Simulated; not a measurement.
# Angle-resolved view of monolayer T-TaS2

Aim: the bands that angle-resolved photoemission would see on monolayer T-TaS2, and the vacuum level. The plain 1×1 cell leaves out the charge-density wave that the real sheet forms. Spin–orbit coupling is left out of the bands unless a step names it.

Program: an electronic-structure code. Level of theory: DFT, PBEsol, plane-wave PAW, scalar-relativistic; PAW set soft_1. Results are calculated unless marked as measured.

## Step 1: The structure

The cell holds 3 atoms: 2 S and 1 Ta. Its edges and angles: a = 3.350 Å, b = 3.350 Å, c = 17.930 Å, α = 90.0°, β = 90.0°, γ = 120.0°. It derives from TaS2. How the cell was made: sheets cut from a layered crystal; 1 sheet; biaxial strain (%): 0. Regions: L1, 1 atom (1 S); L2, 1 atom (1 Ta); L3, 1 atom (1 S). Vacuum lies along c.

## Step 2: Relaxing the atoms

Levels and vacuum steps follow bond lengths, so the atoms are relaxed first. A dispersion term is on.

Contents of input.yaml:

```yaml
crystal:
  lattice:
    - [3.35, 0.0, 0.0]
    - [-1.675, 2.901185103, 0.0]
    - [0.0, 0.0, 17.93]
  atoms:
    - { symbol: S, position: [0.333333333, 0.666666667, 0.581706637] }
    - { symbol: Ta, position: [0.0, 0.0, 0.5], spin: -0.6 }
    - { symbol: S, position: [0.666666667, 0.333333333, 0.418293363] }
magnetization:
  spin_polarized: true
kpoints:
  mp_grid: { grid: [6, 6, 1] }
scf:
  occupations: { method: fermi_dirac, width: 0.02 }
  n_extra_bands: 8
hamiltonian:
  xc: pbesol
  pseudopotentials: { kind: paw, paw: { folder: soft_1 }, xc_functional: pbe }
  dispersion: d3bj
output:
  forces: true
  write_potential: true
  volumetric_format: []
relax:
  f_tol: 0.03
  max_steps: 45
```

Started as:

```bash
$ dft run input.yaml --threads 4 --pin off --max-ram 11264MiB --backend cpu --events-out ev --progress --plain --runs-dir out
```

Numbers of over 12 decimals in the logs are rounded to 6 here.

The log of the run:

```text
scf.n_extra_bands = 8 over 13 filled bands (N_el = 25.0): the run solves 21 bands
Engine: dft, aarch64-unknown-linux-gnu
Pseudopotentials: kind: paw
Pseudopotential: S, paw, valence charge 6, recommended cutoff 420 eV (normal), soft_1/S.paw
Pseudopotential: Ta, paw, valence charge 13, recommended cutoff 420 eV (normal), soft_1/Ta.paw
Functional definition: PBEsol
  exchange = pbesol_x
  correlation = pbesol_c
Crystal: 3 atoms, lattice volume = 174.261 Å³
Basis set: ecut = 420 eV, 3455 PW (Γ), exchange–correlation on 48×48×240 points (8 copies of the dense FFT grid, shifted against one another)
Bands: 21, of which v1, the nominal top of the filled ones, is band 13 counted from 1 (12 counted from 0)
Symmetry: 12 space group operations
Space group: P-3m1 (ITA 164), of the structure as read, at distance tolerance 5.6e-5 Å
Magnetic group: BNS 164.85 (UNI 1315), of the structure as read, at distance tolerance 5.6e-5 Å
k-points: 7 of 36
Non-local potential: S, projectors of the file, l = 0: 2, l = 1: 2, l = 2: 1
Non-local potential: Ta, projectors of the file, l = 0: 3, l = 1: 2, l = 2: 2, l = 3: 1
PAW form: soft (Blöchl's): semilocal exchange-correlation on the pseudo side does not see the compensation charge
PAW frozen core: S, regenerated for the run's functional, and the local potential with it (the file was generated under x = pbe(κ = 0.804, μ = 0.219515), c = pbe(β = 0.066725))
PAW frozen core: Ta, regenerated for the run's functional, and the local potential with it (the file was generated under x = pbe(κ = 0.804, μ = 0.219515), c = pbe(β = 0.066725))
PAW one-centre angular grid: S, 110 points (default); XC on 64 Gauss nodes
PAW one-centre angular grid: Ta, 590 points (default); XC on 64 Gauss nodes
Initial density: superposition of atomic densities (neutral atoms: chi_scale 0, normalization atom)
Starting moments: Σ|m| = 0.6 μB on 1 of 3 sites
Initial wavefunctions: pseudopotential atomic-orbital guess
Functional: x = pbesol(κ = 0.804, μ = 0.123457), c = pbesol(β = 0.046)
SCF iter   1: F=—  HF=-11581.656567 eV  |F-HF|=—  |Δ(HF+E_count)|=         —  Δρ=1.44e-2 (↑1.33e-2 ↓1.44e-2)  dr2=1.67e0  dr2_m=8.69e-3  M=-0.471 μB ∫|m|=0.479 μB  β_m=0.30  ethr=3.10e-3  ⟨swp⟩=11.4  Hψ=2261  notcnv=0
Mixer restart at iter 1: flushing history
preconditioner: auto → none  [insulator: Δε(μ)=0.074 eV  Ē_g=11.327 eV  σ=0.020 eV  W_gap=0.70  n_scr=10 (ndim 8)  ℏωp=11.6 eV  f_vac=0.628  D(μ)=3.43/eV (n_scr^D=10)  ε∞_Penn≈2.0]
SCF iter   2: F=—  HF=-11581.087291 eV  |F-HF|=—  |Δ(HF+E_count)|=   5.69e-1  Δρ=7.55e-3 (↑7.02e-3 ↓7.55e-3)  dr2=3.13e-1  dr2_m=6.42e-3  M=-0.370 μB ∫|m|=0.389 μB  β_m=0.40  ethr=3.10e-3  ⟨swp⟩=2.5  Hψ=581  notcnv=0  defer=35
preconditioner: auto → LDOS  [metal: Δε(μ)=0.020 eV  Ē_g=11.017 eV  σ=0.020 eV  W_gap=0.25  n_scr=10 (ndim 8)  ℏωp=11.6 eV  f_vac=0.633  D(μ)=5.87/eV (n_scr^D=56)]
spin=Collinear: LDOS preconditioning applied to the charge; magnetization (m = ρ↑ − ρ↓) channel mixes plain (no charge-response kernel on spin).
SCF iter   3: F=—  HF=-11580.996152 eV  |F-HF|=—  |Δ(HF+E_count)|=   9.11e-2  Δρ=3.40e-3 (↑3.35e-3 ↓3.40e-3)  dr2=3.13e-2  dr2_m=5.20e-3  M=-0.232 μB ∫|m|=0.273 μB  β_m=0.58  ethr=1.25e-3  ⟨swp⟩=2.4  Hψ=467  notcnv=0  defer=46
SCF iter   4: F=—  HF=-11581.040702 eV  |F-HF|=—  |Δ(HF+E_count)|=         —  Δρ=2.40e-3 (↑2.06e-3 ↓2.40e-3)  dr2=3.22e-3  dr2_m=7.14e-3  M=-0.052 μB ∫|m|=0.074 μB  β_m=0.58  ethr=1.25e-4  ⟨swp⟩=3.5  Hψ=544  notcnv=0  defer=46
SCF iter   5: F=—  HF=-11581.039804 eV  |F-HF|=—  |Δ(HF+E_count)|=   8.98e-4  Δρ=1.00e-3 (↑9.62e-4 ↓1.00e-3)  dr2=2.24e-4  dr2_m=1.45e-3  M=-0.039 μB ∫|m|=0.049 μB  β_m=0.79  ethr=1.29e-5  ⟨swp⟩=2.3  Hψ=564  notcnv=0  defer=46
SCF iter   6: F=—  HF=-11581.040257 eV  |F-HF|=—  |Δ(HF+E_count)|=   4.53e-4  Δρ=2.35e-4 (↑2.35e-4 ↓1.92e-4)  dr2=1.67e-5  dr2_m=7.00e-5  M=-0.016 μB ∫|m|=0.018 μB  β_m=0.82  ethr=8.97e-7  ⟨swp⟩=2.9  Hψ=633  notcnv=0  defer=46
SCF iter   7: F=—  HF=-11581.040298 eV  |F-HF|=—  |Δ(HF+E_count)|=   4.16e-5  Δρ=7.73e-5 (↑7.73e-5 ↓6.41e-5)  dr2=2.52e-6  dr2_m=7.69e-6  M=-0.007 μB ∫|m|=0.007 μB  β_m=0.91  ethr=6.67e-8  ⟨swp⟩=3.1  Hψ=590  notcnv=0  defer=46
SCF iter   8: F=—  HF=-11581.040308 eV  |F-HF|=—  |Δ(HF+E_count)|=   1.02e-5  Δρ=1.57e-5 (↑1.57e-5 ↓1.13e-5)  dr2=2.73e-7  dr2_m=2.44e-7  M=-0.001 μB ∫|m|=0.001 μB  β_m=0.96  ethr=1.01e-8  ⟨swp⟩=3.3  Hψ=581  notcnv=0  defer=46
SCF iter   9: F=—  HF=-11581.040309 eV  |F-HF|=—  |Δ(HF+E_count)|=   8.12e-7  Δρ=5.25e-6 (↑4.77e-6 ↓5.25e-6)  dr2=1.89e-8  dr2_m=3.73e-8  M=-0.000 μB ∫|m|=0.000 μB  β_m=0.98  ethr=1.09e-9  ⟨swp⟩=2.9  Hψ=556  notcnv=0  defer=46
SCF iter  10: F=-11581.040309 eV  HF=-11581.040309 eV  |F-HF|=1.79e-9  |Δ(HF+E_count)|=   4.78e-8  Δρ=6.53e-7 (↑6.53e-7 ↓5.15e-7)  dr2=5.38e-10  dr2_m=4.69e-10  M=-0.000 μB ∫|m|=0.000 μB  ethr=7.55e-11  ⟨swp⟩=7.7  Hψ=1874  notcnv=0
WARN: the starting moments were not kept: the SCF closed with an absolute magnetisation of 6.9e-5 μB, where they sum to 0.6 μB in size (1 site). That is at most 0.1 of that sum. Measured as dr2_m measures the in/out step, that magnetisation stands 5.5e-10 eV from none, at or under the dr2_threshold of 2.3e-5 eV: it is no larger than a step whose dr2_m would equal this threshold. The system may hold no moment; this SC [...]
SCF 1 converged in 10 iterations: F = -11581.040309 eV  dr2 = 5.38e-10
  greatest PAW one-centre occupation: 0.999 electrons in one spin orbital (limit 2), on the Ta atom at site 1 (counted from 0), in its partial waves of l = 0
relax step   1: F+E_penalty+E_count = -11581.04030928 eV  Δ(F+E_penalty+E_count) = +0.000e0 eV  max|allowed force component| = 7.179e-1 eV/Å  Δτ_max = 0.0000 Å  (10 SCF iters, dr2 threshold 2.25e-5 eV, accepted)
Initial density: handed on by an earlier stage of this run
Starting moments: Σ|m| = 0.6 μB on 1 of 3 sites; this step starts from the density that it was given
Initial wavefunctions: those handed on with the density
iter 1 solved again at ethr=1.27e-4 eV; its pass at ethr=3.10e-3 eV (dr2=3.17e-2 eV) is discarded
SCF iter   1: F=—  HF=-11581.061335 eV  |F-HF|=—  |Δ(HF+E_count)|=         —  Δρ=1.29e-3 (↑1.29e-3 ↓1.29e-3)  dr2=2.82e-2  dr2_m=1.41e-9  M=-0.000 μB ∫|m|=0.000 μB  β_m=0.30  ethr=1.27e-4  ⟨swp⟩=2.4  Hψ=1450  notcnv=0  defer=44
preconditioner: auto → none  [insulator: Δε(μ)=0.255 eV  Ē_g=10.543 eV  σ=0.020 eV  W_gap=0.64  n_scr=10 (ndim 8)  ℏωp=11.6 eV  f_vac=0.633  D(μ)=6.40/eV (n_scr^D=56)  ε∞_Penn≈2.2]
SCF iter   2: F=—  HF=-11581.063358 eV  |F-HF|=—  |Δ(HF+E_count)|=   2.02e-3  Δρ=6.45e-4 (↑6.45e-4 ↓6.45e-4)  dr2=3.71e-3  dr2_m=5.44e-10  M=-0.000 μB ∫|m|=0.000 μB  β_m=0.28  ethr=1.13e-4  ⟨swp⟩=3.0  Hψ=476  notcnv=0  defer=44
preconditioner: auto → LDOS  [metal: Δε(μ)=0.042 eV  Ē_g=10.550 eV  σ=0.020 eV  W_gap=0.44  n_scr=10 (ndim 8)  ℏωp=11.6 eV  f_vac=0.633  D(μ)=5.61/eV (n_scr^D=54)]
spin=Collinear: LDOS preconditioning applied to the charge; magnetization (m = ρ↑ − ρ↓) channel mixes plain (no charge-response kernel on spin).
SCF iter   3: F=—  HF=-11581.063083 eV  |F-HF|=—  |Δ(HF+E_count)|=   2.74e-4  Δρ=4.92e-4 (↑4.92e-4 ↓4.92e-4)  dr2=1.38e-3  dr2_m=8.53e-10  M=-0.000 μB ∫|m|=0.000 μB  β_m=0.54  ethr=1.48e-5  ⟨swp⟩=1.3  Hψ=300  notcnv=0  defer=44
SCF iter   4: F=—  HF=-11581.063534 eV  |F-HF|=—  |Δ(HF+E_count)|=   4.51e-4  Δρ=1.09e-4 (↑1.09e-4 ↓1.09e-4)  dr2=1.15e-4  dr2_m=6.41e-9  M=-0.001 μB ∫|m|=0.001 μB  β_m=0.77  ethr=5.50e-6  ⟨swp⟩=2.5  Hψ=431  notcnv=0  defer=44
SCF iter   5: F=—  HF=-11581.063551 eV  |F-HF|=—  |Δ(HF+E_count)|=   1.65e-5  Δρ=5.68e-5 (↑5.65e-5 ↓5.68e-5)  dr2=6.32e-5  dr2_m=3.88e-9  M=-0.001 μB ∫|m|=0.001 μB  β_m=0.68  ethr=4.61e-7  ⟨swp⟩=2.7  Hψ=510  notcnv=0  defer=44
iter 6 did not close the SCF: its close was put off for a magnetic moment that had not settled (scf_convergence_deferred on its scf_iter line)
SCF iter   6: F=-11581.063538 eV  HF=-11581.063546 eV  |F-HF|=8.63e-6  |Δ(HF+E_count)|=   4.53e-6  Δρ=2.45e-5 (↑2.41e-5 ↓2.45e-5)  dr2=1.14e-5  dr2_m=8.67e-9  M=-0.001 μB ∫|m|=0.001 μB  β_m=0.84  ethr=1.29e-7  ⟨swp⟩=11.9  Hψ=2199  notcnv=0
iter 7 did not close the SCF: its close was put off for a magnetic moment that had not settled (scf_convergence_deferred on its scf_iter line)
SCF iter   7: F=-11581.063545 eV  HF=-11581.063546 eV  |F-HF|=3.17e-7  |Δ(HF+E_count)|=   6.70e-7  Δρ=7.97e-6 (↑7.97e-6 ↓7.42e-6)  dr2=6.05e-7  dr2_m=3.48e-8  M=-0.002 μB ∫|m|=0.002 μB  β_m=0.92  ethr=4.57e-8  ⟨swp⟩=11.1  Hψ=2052  notcnv=0
iter 8 did not close the SCF: its close was put off for a magnetic moment that had not settled (scf_convergence_deferred on its scf_iter line)
SCF iter   8: F=-11581.063547 eV  HF=-11581.063546 eV  |F-HF|=2.41e-7  |Δ(HF+E_count)|=   5.87e-7  Δρ=1.20e-5 (↑1.19e-5 ↓1.20e-5)  dr2=1.63e-8  dr2_m=2.25e-7  M=-0.005 μB ∫|m|=0.005 μB  β_m=0.92  ethr=2.42e-9  ⟨swp⟩=8.8  Hψ=1982  notcnv=0
SCF iter   9: F=-11581.063546 eV  HF=-11581.063546 eV  |F-HF|=6.71e-9  |Δ(HF+E_count)|=   6.84e-7  Δρ=1.79e-6 (↑1.53e-6 ↓1.79e-6)  dr2=2.42e-8  dr2_m=2.66e-9  M=-0.001 μB ∫|m|=0.001 μB  ethr=6.51e-11  ⟨swp⟩=7.8  Hψ=2013  notcnv=0
the starting moments were not kept: the SCF closed with an absolute magnetisation of 5.8e-4 μB, where they sum to 0.6 μB in size (1 site). That is at most 0.1 of that sum. Measured as dr2_m measures the in/out step, that magnetisation stands 4.1e-8 eV from none, at or under the dr2_threshold of 3.2e-5 eV: it is no larger than a step whose dr2_m would equal this threshold.
SCF 2 converged in 9 iterations: F = -11581.063546 eV  dr2 = 2.42e-8
relax step   2: F+E_penalty+E_count = -11581.06354562 eV  Δ(F+E_penalty+E_count) = -2.324e-2 eV  max|allowed force component| = 3.106e-1 eV/Å  Δτ_max = 0.0683 Å  (9 SCF iters, dr2 threshold 3.22e-5 eV, accepted)
SCF iter   1: F=—  HF=-11581.069913 eV  |F-HF|=—  |Δ(HF+E_count)|=         —  Δρ=4.02e-4 (↑4.02e-4 ↓4.02e-4)  dr2=1.35e-3  dr2_m=2.63e-10  M=-0.000 μB ∫|m|=0.000 μB  β_m=0.65  ethr=1.17e-4  ⟨swp⟩=4.4  Hψ=812  notcnv=0  defer=46
preconditioner: auto → none  [insulator: Δε(μ)=0.068 eV  Ē_g=10.639 eV  σ=0.020 eV  W_gap=0.68  n_scr=10 (ndim 8)  ℏωp=11.6 eV  f_vac=0.636  D(μ)=4.34/eV (n_scr^D=12)  ε∞_Penn≈2.2]
SCF iter   2: F=—  HF=-11581.070943 eV  |F-HF|=—  |Δ(HF+E_count)|=   1.03e-3  Δρ=1.88e-4 (↑1.88e-4 ↓1.88e-4)  dr2=7.55e-4  dr2_m=1.42e-10  M=-0.000 μB ∫|m|=0.000 μB  β_m=0.37  ethr=5.38e-6  ⟨swp⟩=3.7  Hψ=732  notcnv=0  defer=46
SCF iter   3: F=—  HF=-11581.070602 eV  |F-HF|=—  |Δ(HF+E_count)|=   3.41e-4  Δρ=1.51e-4 (↑1.51e-4 ↓1.51e-4)  dr2=1.16e-4  dr2_m=3.90e-10  M=-0.000 μB ∫|m|=0.000 μB  β_m=0.47  ethr=3.02e-6  ⟨swp⟩=2.1  Hψ=376  notcnv=0  defer=46
SCF iter   4: F=—  HF=-11581.071021 eV  |F-HF|=—  |Δ(HF+E_count)|=   4.19e-4  Δρ=5.62e-5 (↑5.62e-5 ↓5.57e-5)  dr2=2.14e-5  dr2_m=5.16e-10  M=-0.000 μB ∫|m|=0.000 μB  β_m=0.58  ethr=4.65e-7  ⟨swp⟩=2.3  Hψ=444  notcnv=0  defer=46
SCF iter   5: F=—  HF=-11581.071136 eV  |F-HF|=—  |Δ(HF+E_count)|=   1.15e-4  Δρ=2.06e-5 (↑2.06e-5 ↓2.00e-5)  dr2=4.90e-6  dr2_m=4.46e-10  M=-0.000 μB ∫|m|=0.000 μB  β_m=0.73  ethr=8.56e-8  ⟨swp⟩=3.1  Hψ=552  notcnv=0  defer=46
SCF iter   6: F=-11581.071155 eV  HF=-11581.071158 eV  |F-HF|=3.35e-6  |Δ(HF+E_count)|=   2.23e-5  Δρ=1.35e-5 (↑1.35e-5 ↓1.32e-5)  dr2=3.69e-6  dr2_m=1.14e-10  M=-0.000 μB ∫|m|=0.000 μB  ethr=1.96e-8  ⟨swp⟩=9.8  Hψ=2244  notcnv=0
the starting moments were not kept: the SCF closed with an absolute magnetisation of 2.0e-4 μB, where they sum to 0.6 μB in size (1 site). That is at most 0.1 of that sum. Measured as dr2_m measures the in/out step, that magnetisation stands 5.0e-9 eV from none, at or under the dr2_threshold of 6.0e-6 eV: it is no larger than a step whose dr2_m would equal this threshold.
SCF 3 converged in 6 iterations: F = -11581.071155 eV  dr2 = 3.69e-6
relax step   3: F+E_penalty+E_count = -11581.07115511 eV  Δ(F+E_penalty+E_count) = -7.609e-3 eV  max|allowed force component| = 2.875e-2 eV/Å  Δτ_max = 0.0221 Å  (6 SCF iters, dr2 threshold 6.03e-6 eV, accepted)
iter 1 solved again at ethr=1.15e-9 eV; its pass at ethr=3.10e-3 eV (dr2=2.87e-7 eV) is discarded
SCF iter   1: F=—  HF=-11581.071157 eV  |F-HF|=—  |Δ(HF+E_count)|=         —  Δρ=4.58e-6 (↑4.58e-6 ↓4.15e-6)  dr2=2.88e-7  dr2_m=2.84e-10  M=-0.000 μB ∫|m|=0.000 μB  β_m=0.65  ethr=1.15e-9  ⟨swp⟩=1.0  Hψ=928  notcnv=0  defer=46
preconditioner: auto → none  [insulator: Δε(μ)=0.077 eV  Ē_g=10.623 eV  σ=0.020 eV  W_gap=0.74  n_scr=10 (ndim 8)  ℏωp=11.6 eV  f_vac=0.636  D(μ)=3.91/eV (n_scr^D=10)  ε∞_Penn≈2.2]
SCF iter   2: F=—  HF=-11581.071158 eV  |F-HF|=—  |Δ(HF+E_count)|=   4.96e-7  Δρ=2.64e-6 (↑2.62e-6 ↓2.64e-6)  dr2=1.18e-7  dr2_m=2.15e-10  M=-0.000 μB ∫|m|=0.000 μB  β_m=0.38  ethr=1.15e-9  ⟨swp⟩=3.0  Hψ=558  notcnv=0  defer=46
SCF iter   3: F=—  HF=-11581.071158 eV  |F-HF|=—  |Δ(HF+E_count)|=   7.19e-8  Δρ=1.81e-6 (↑1.81e-6 ↓1.47e-6)  dr2=2.50e-8  dr2_m=2.02e-10  M=-0.000 μB ∫|m|=0.000 μB  β_m=0.45  ethr=4.73e-10  ⟨swp⟩=2.1  Hψ=377  notcnv=0  defer=46
SCF iter   4: F=—  HF=-11581.071158 eV  |F-HF|=—  |Δ(HF+E_count)|=   9.42e-8  Δρ=9.27e-7 (↑9.27e-7 ↓6.28e-7)  dr2=6.22e-9  dr2_m=1.44e-10  M=-0.000 μB ∫|m|=0.000 μB  β_m=0.55  ethr=9.98e-11  ⟨swp⟩=2.0  Hψ=398  notcnv=0  defer=46
iter 5 did not close the SCF: its close was put off for a magnetic moment that had not settled (scf_convergence_deferred on its scf_iter line)
SCF iter   5: F=-11581.071158 eV  HF=-11581.071158 eV  |F-HF|=6.69e-9  |Δ(HF+E_count)|=   3.09e-8  Δρ=6.95e-7 (↑6.95e-7 ↓5.46e-7)  dr2=7.41e-9  dr2_m=3.17e-11  M=-0.000 μB ∫|m|=0.000 μB  β_m=0.78  ethr=2.49e-11  ⟨swp⟩=7.0  Hψ=1763  notcnv=0
SCF iter   6: F=-11581.071158 eV  HF=-11581.071158 eV  |F-HF|=7.28e-12  |Δ(HF+E_count)|=   1.09e-9  Δρ=1.14e-7 (↑9.08e-8 ↓1.14e-7)  dr2=1.98e-11  dr2_m=1.50e-11  M=-0.000 μB ∫|m|=0.000 μB  ethr=2.49e-11  ⟨swp⟩=7.3  Hψ=1591  notcnv=0
the starting moments were not kept: the SCF closed with an absolute magnetisation of 7.6e-5 μB, where they sum to 0.6 μB in size (1 site). That is at most 0.1 of that sum. Measured as dr2_m measures the in/out step, that magnetisation stands 7.2e-10 eV from none, at or under the dr2_threshold of 1.0e-7 eV: it is no larger than a step whose dr2_m would equal this threshold.
SCF 4 converged in 6 iterations: F = -11581.071158 eV  dr2 = 1.98e-11
relax step   4: F+E_penalty+E_count = -11581.07115783 eV  Δ(F+E_penalty+E_count) = -2.722e-6 eV  max|allowed force component| = 2.760e-2 eV/Å  Δτ_max = 0.0000 Å  (6 SCF iters, accepted)
NSCF: frozen V_eff on 7 k-points
the band table was solved once a step of the walk had ended and its energy, with any forces and stress, was formed, with the checks that follow a solve (2515 applications of the Hamiltonian). They found nothing against the state; the energy, forces and stress were not computed again (output.eigenvalues in the input reference)
SCF converged after 6 iterations
Magnetization: -0.0001 μB (12.5000 up, 12.5000 down)
Absolute magnetization: 0.0001 μB (∫|ρ↑−ρ↓|, with the PAW one-centre terms)
Spin contamination: 0.0000 ħ² per cell (⟨S²⟩ above its minimum at these occupations)
Per-site moments (μB) at R_I (Å): [(-5.55749682291103e-6, 1.012500), (-3.333906543240771e-5, 1.012500), (-5.5574968228964e-6, 1.012500)]
Free energy (F): -11581.071158 eV
Harris-Foulkes:  -11581.071158 eV  (|F-HF|=7.28e-12)
Internal energy: -11581.065661 eV  (E = F + TS)
E sigma→0 (E₀):  -11581.068409 eV
Entropy (-TS):   -0.005497 eV (-1.832 meV/atom)
Fermi energy:    0.210359 eV
--- Per-component energies (eV) ---
  E_band       = -448.503988
  E_kinetic    = 604.143446
  E_local      = -11356.844127  (includes V_loc(G=0)·N_el)
  E_nonlocal   = 61.124680
  E_hartree    = 5383.159400
  E_xc         = -494.848722
  E_vxc        = -398.605605  (∫ρ·V_xc dr)
  E_paw        = -9366.062334  (= ΣΔE_a)
  E_vpaw       = -124.641526  (= ΣTr[D̂ρ^β])
  E_aug_tail   = 0.000104  (compensation charges beyond the density's cutoff)
  E_ewald      = 3588.613263
  E_disp       = -0.688982  (pairwise vdW)
  E_core_change = 0.337612  (= ΣΔE_core)
  E_smearing   = -0.005497  (= −TS)
  E_closure    = 0.000000  (closes the sum)
  Σ components = -11581.071158   (vs F -11581.071158, Δ=0.00e0)
--- Forces (eV/Å), atoms counted from 1 ---
  atom   1  S      0.00000000     0.00000000    -0.02760380
  atom   2  Ta    -0.00000000     0.00000000     0.00000000
  atom   3  S      0.00000000    -0.00000000     0.02760380
  max |Σ_I F_I| component: 2.63e-30 eV/Å
--- Band table (eV; the first three rows and the last of 14) ---
  k-point 0 ↑: bands = [... 9 lower, -2.5787, -0.6686, -0.6686, 0.1753, 0.1753, 0.5285, 4.2067, 4.2067, ... 4 higher]
  k-point 1 ↑: bands = [... 9 lower, -2.8364, -1.9705, -1.6381, -0.0283, 1.2605, 1.3256, 3.4406, 4.1501, ... 4 higher]
  k-point 2 ↑: bands = [... 9 lower, -3.7100, -2.4678, -2.0021, -0.7809, 2.1310, 2.2709, 4.4469, 4.5246, ... 4 higher]
  k-point 6 ↓: bands = [... 9 lower, -3.5607, -3.5607, -3.3902, 1.4345, 1.7723, 1.7723, 4.5286, 4.5286, ... 4 higher]
--- Relaxed structure (4 steps of the walk, 4 accepted, 0 SCFs on fresh bases) ---
  F+E_penalty+E_count = -11581.07115783 eV   max|allowed force component| = 2.760e-2 eV/Å
  atoms:
    - { symbol: S, position: [0.333333, 0.666667, 0.584288] }
    - { symbol: Ta, position: [0, 0, 0.5] }
    - { symbol: S, position: [0.666667, 0.333333, 0.415712] }
```

Run time: 4.1 s. Hardware: 4 threads of Arm Neoverse V2, shared host; peak memory 0.43 GiB; 13 s of CPU time.

Relaxation path:

```tsv
step	energy less that of the first step (eV)	largest force component (eV/Å)
1	0.0000	0.7179
2	-0.0232	0.3106
3	-0.0308	0.0288
4	-0.0308	0.0276
```

The run keeps the 12 symmetry operations that it works with, so distortions that break them were not tested.

The atoms that moved most (Å):

```tsv
atom	dx	dy	dz	length
S1	0.000	0.000	0.046	0.046
S3	0.000	0.000	-0.046	0.046
```

Final coordinates:

```cif
data_structure
_symmetry_space_group_name_H-M 'P 1'
_symmetry_Int_Tables_number 1
_cell_length_a 3.3500
_cell_length_b 3.3500
_cell_length_c 17.9300
_cell_angle_alpha 90.000
_cell_angle_beta 90.000
_cell_angle_gamma 120.000
_cell_volume 174.26
loop_
_atom_site_label
_atom_site_type_symbol
_atom_site_fract_x
_atom_site_fract_y
_atom_site_fract_z
_atom_site_occupancy
S1 S 0.33333 0.66667 0.58429 1
Ta2 Ta 0.00000 0.00000 0.50000 1
S3 S 0.66667 0.33333 0.41571 1
```

Numbers from this step:

| Quantity | Value |
| --- | --- |
| free energy | -11581.0712 eV |
| energy at zero smearing | -11581.0684 eV |
| smearing term TS | 0.005497 eV |
| Fermi energy | 0.2104 eV |
| symmetry operations | 12 |
| work function, upper face | 4.890 eV |
| work function, lower face | 4.890 eV |

The relaxation ends 10 meV an atom lower, with a largest force component of 0.028 eV/Å. No moment survives the cycle: this start ends non-magnetic.

(Part 1 of 3 ends here.)

[Logs are printed without paths, hosts, clocks, repeated set-up lines and the standing remarks that a program may print on its own settings, such as how far it seeks lower states.]

[Hosts, paths, dates, database ids (printed as entryN), source tags and the programs' standing remarks are cut or masked in the printed files.]

[Maps of the electrostatic potential energy from the program leave out the sawtooth potential of an applied field or a dipole correction, so their vacuum need not be flat; work functions include it.]
